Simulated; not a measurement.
# Magnetic state of CeNiAsO from several starts, part 3 of 3

Does CeNiAsO prefer parallel or opposed moments?

Plane-wave spin-polarised DFT; first run at PBE with U = 6 eV on Ce f; each input names its own settings.

So far. Step 3 (Order 2, typed as antiferro +−+−): The run ends antiferromagnetic, with moments up to 0.920 μB; some typed moments fell under 0.15 μB. Step 5 (Start 4: antiferro q=(0,0,1/2) +−+−−+−+): The run ends antiferromagnetic, with moments up to 0.920 μB; some typed moments fell under 0.15 μB.

In doubt: a part-filled 4f shell, where there is one, can sit in one of many states (step 6), so energies may not be the lowest and differences between runs may mislead; couplings from runs with rigid moments are approximate, which bears on exchange couplings and what follows from them; derivatives with an open 4f shell can jump between states (in some of the runs), which bears on exchange couplings and what follows from them.

## (6) Start 5: ferro ++++

Level of this step: PBE with U = 6 eV on Ce f; plane-wave spin-polarised DFT, collinear, default PAW files, self-consistent single point.

The density is converged from the given moments; the state reached depends on that start.

The same order again, its shells started from the orbital state of the lowest run.

Input file input.yaml:

```yaml
crystal:
  lattice:
    - [4.014537, 0.0, 0.0]
    - [0.0, 4.014537, 0.0]
    - [0.0, 0.0, 7.90723]
  atoms:
    - { symbol: Ce, position: [0.0, 0.5, 0.845261], spin: 1.0 }
    - { symbol: Ce, position: [0.5, 0.0, 0.154739], spin: 1.0 }
    - { symbol: Ni, position: [0.0, 0.0, 0.5], spin: 1.0 }
    - { symbol: Ni, position: [0.5, 0.5, 0.5], spin: 1.0 }
    - { symbol: As, position: [0.0, 0.5, 0.351368] }
    - { symbol: As, position: [0.5, 0.0, 0.648632] }
    - { symbol: O, position: [0.0, 0.0, 0.0] }
    - { symbol: O, position: [0.5, 0.5, 0.0] }
magnetization:
  spin_polarized: true
kpoints:
  mp_grid: { grid: [10, 10, 6] }
hamiltonian:
  xc: pbe
  hubbard:
    occupation_matrices:
      a0_more:
        matrix:
          - [0.0093, 0.0, 0.0, -0.0004, 0.0, 0.0, 0.0]
          - [0.0, 0.0082, 0.0, 0.0, 0.0, -0.0003, 0.0]
          - [0.0, 0.0, 0.6355, 0.0, 0.0, 0.0, -0.4696]
          - [-0.0004, 0.0, 0.0, 0.021, 0.0, 0.0, 0.0]
          - [0.0, 0.0, 0.0, 0.0, 0.0107, 0.0, 0.0]
          - [0.0, -0.0003, 0.0, 0.0, 0.0, 0.0109, 0.0]
          - [0.0, 0.0, -0.4696, 0.0, 0.0, 0.0, 0.3641]
      a0_less:
        matrix:
          - [0.0087, 0.0, 0.0, 0.0, 0.0, 0.0, 0.0]
          - [0.0, 0.0074, 0.0, 0.0, 0.0, -0.0007, 0.0]
          - [0.0, 0.0, 0.007, 0.0, 0.0, 0.0, 0.001]
          - [0.0, 0.0, 0.0, 0.0191, 0.0, 0.0, 0.0]
          - [0.0, 0.0, 0.0, 0.0, 0.0101, 0.0, 0.0]
          - [0.0, -0.0007, 0.0, 0.0, 0.0, 0.0103, 0.0]
          - [0.0, 0.0, 0.001, 0.0, 0.0, 0.0, 0.0098]
      a1_more:
        matrix:
          - [0.0093, 0.0, 0.0, 0.0004, 0.0, 0.0, 0.0]
          - [0.0, 0.6355, 0.0, 0.0, 0.0, 0.4696, 0.0]
          - [0.0, 0.0, 0.0082, 0.0, 0.0, 0.0, 0.0003]
          - [0.0004, 0.0, 0.0, 0.021, 0.0, 0.0, 0.0]
          - [0.0, 0.0, 0.0, 0.0, 0.0107, 0.0, 0.0]
          - [0.0, 0.4696, 0.0, 0.0, 0.0, 0.3641, 0.0]
          - [0.0, 0.0, 0.0003, 0.0, 0.0, 0.0, 0.0109]
      a1_less:
        matrix:
          - [0.0087, 0.0, 0.0, 0.0, 0.0, 0.0, 0.0]
          - [0.0, 0.007, 0.0, 0.0, 0.0, -0.001, 0.0]
          - [0.0, 0.0, 0.0074, 0.0, 0.0, 0.0, 0.0007]
          - [0.0, 0.0, 0.0, 0.0191, 0.0, 0.0, 0.0]
          - [0.0, 0.0, 0.0, 0.0, 0.0101, 0.0, 0.0]
          - [0.0, -0.001, 0.0, 0.0, 0.0, 0.0098, 0.0]
          - [0.0, 0.0, 0.0007, 0.0, 0.0, 0.0, 0.0103]
    sites:
      - { site: 0, l: f, u_eff: 6.0, starting_ns: [{ spin: up, occupation_matrix: a0_more }, { spin: down, occupation_matrix: a0_less }] }
      - { site: 1, l: f, u_eff: 6.0, starting_ns: [{ spin: up, occupation_matrix: a1_more }, { spin: down, occupation_matrix: a1_less }] }
scf:
  occupations: { method: fermi_dirac, width: 0.15 }
  lower_state_search: "off"
checkpoint:
  write: ground.run
  compress: false
  write_wavefunctions: false
  write_every: 100000
```

Run with:

```
$ dft run input.yaml --threads 4 --pin off --max-ram 8192MiB --backend cpu --events-out ev --progress --plain --runs-dir out
```

Numbers of over 12 decimals in the logs are rounded to 6 here.

The log of the run:

```text
[...]
Crystal: 8 atoms, lattice volume = 127.437 Å³
Basis set: ecut = 420 eV, 2467 PW (Γ)
Bands: 64, of which v1, the nominal top of the filled ones, is band 51 counted from 1 (50 counted from 0)
Symmetry: 8 space group operations
k-points: 84 of 600 (time reversal used)
[...]
Starting moments: Σ|m| = 4 μB on 4 of 8 sites
[...]
k-point 1 ↑: bands = [... 47 lower, 13.1662, 13.2377, 13.2377, 13.3668, 15.5724, 16.0258, 16.1139, 16.1139, ... 15 higher]
  k-point 2 ↑: bands = [... 47 lower, 13.2935, 13.3268, 13.3268, 13.3668, 15.3526, 16.0311, 16.0479, 16.0479, ... 15 higher]
  k-point 83 ↓: bands = [... 47 lower, 12.6428, 12.7882, 12.7917, 13.5976, 13.6055, 18.5525, 18.5525, 18.7970, ... 15 higher]
Occupation matrices written to <dir>
[key lines of the parts left out:]
SCF converged after 27 iterations (25 of them on 64 bands)
Magnetization: 1.9961 μB (51.9981 up, 50.0019 down)
Free energy (F): -35685.448677 eV
Fermi energy:    14.401759 eV
```

The job ended after 2.4 min (4 threads of Arm Neoverse V2, shared host; peak memory 1.5 GiB).

The run ends ferromagnetic, with moments up to 0.920 μB; some typed moments fell under 0.15 μB.

It ends on the same state as the earlier run of this order.

## (7) Ranking

Lowest of the starts tried; no proof of the ground state; magnetic atoms are those with over 0.14 μB in the lowest state with moments; «order kept» is no where a typed moment turned over or fell under 0.15 μB. Ranking, by row:

| typed order | final state | order kept | energy over the lowest (meV an atom) | energy (meV a magnetic atom) | largest moment (μB) | net moment (μB a cell) | atoms |
| --- | --- | --- | --- | --- | --- | --- | --- |
| antiferro +-+- | antiferromagnetic | no | 0 | 0 | 0.92 | 0 | 8 |
| ferro ++++ | ferromagnetic | no | 0.015 | 0.062 | 0.92 | 1.996 | 8 |
| antiferro q=(0,0,1/2) +-+--+-+ | antiferromagnetic | no | 0.018 | 0.073 | 0.92 | 0 | 16 |

## (8) Summary of results

| Item | Value |
| --- | --- |
| lowest state found | antiferromagnetic (typed antiferro +−+−) |
| largest site moment in that state | 0.920 μB |
| net moment a cell in that state | 0 μB |
| next state | ferromagnetic, 0.0618 meV a magnetic atom higher |

What this shows: Of the runs that finished, the antiferromagnetic state from the start «antiferro +−+−» lies lowest, with moments up to 0.920 μB, 0.062 meV a magnetic atom below the next, a ferromagnetic state. The two lowest states lie so close that the mesh, the functional or spin–orbit coupling could swap them. A coupling run on the lowest state with moments reads a negative rotation (-0.48 meV a cell at q = (0.40, 0.40, -0.50) of its cell, a point of a coarse mesh), so another order, collinear or not, may lie lower; for orders in the ranking the self-consistent energies outweigh this reading. Not in the ranking, since the run did not finish: «antiferro q=(1/2,1/2,0) +−+−+−+−».

Caveats: Only free energies at a smearing of 0.15 eV are compared; with states at the Fermi level the differences shift at zero width. Only the starts of this study were tried; further patterns, canted and longer-period orders are not in the ranking. Computed site moments are spin alone, inside a sphere; measured ones hold the orbital part as well. The cell is a computed entry of a database, at its computed volume; whether it is the phase that this substance takes at low temperature was not checked, so the results belong to this structure alone. The program's own search for lower states was off in the run that this rests on. This state has no gap, for one spin at least. Whether the real crystal is a metal was not checked: correlation or a distortion that this level or cell lacks can open a gap in such compounds, and a U can create order in a metal. Compounds of Ce, Sm and Yb can be of mixed valence; a U then imposes a local moment that the real crystal need not have. Open f shells have many stationary orbital fillings and no spin–orbit coupling acts here, so the state need not be the lowest and spin-only moments miss the orbital part.

Computed beside measured:

| quantity | measured | PBE with U = 6 eV on Ce f |
| --- | --- | --- |
| moment (Ce) (μB) | 0.37 | 0.92 (+148.6 %) |

Measured values from arxiv:1707.09645 (2017).

How well it matches: The moment is off by +148.6 %. No cell relaxation is part of this session.

[Logs and program files are shortened in this print: banners, set-up blocks, solver, clock and traceback lines can be left out without a mark of their own.]

[Logs are printed without paths, hosts, clocks, repeated set-up lines and the standing remarks that a program may print on its own settings, such as how far it seeks lower states.]

[Hosts, paths, dates, database ids (printed as entryN), source tags and the programs' standing remarks are cut or masked in the printed files.]

[Where a cell is said to come from a database of computed structures, the database is the Materials Project.]
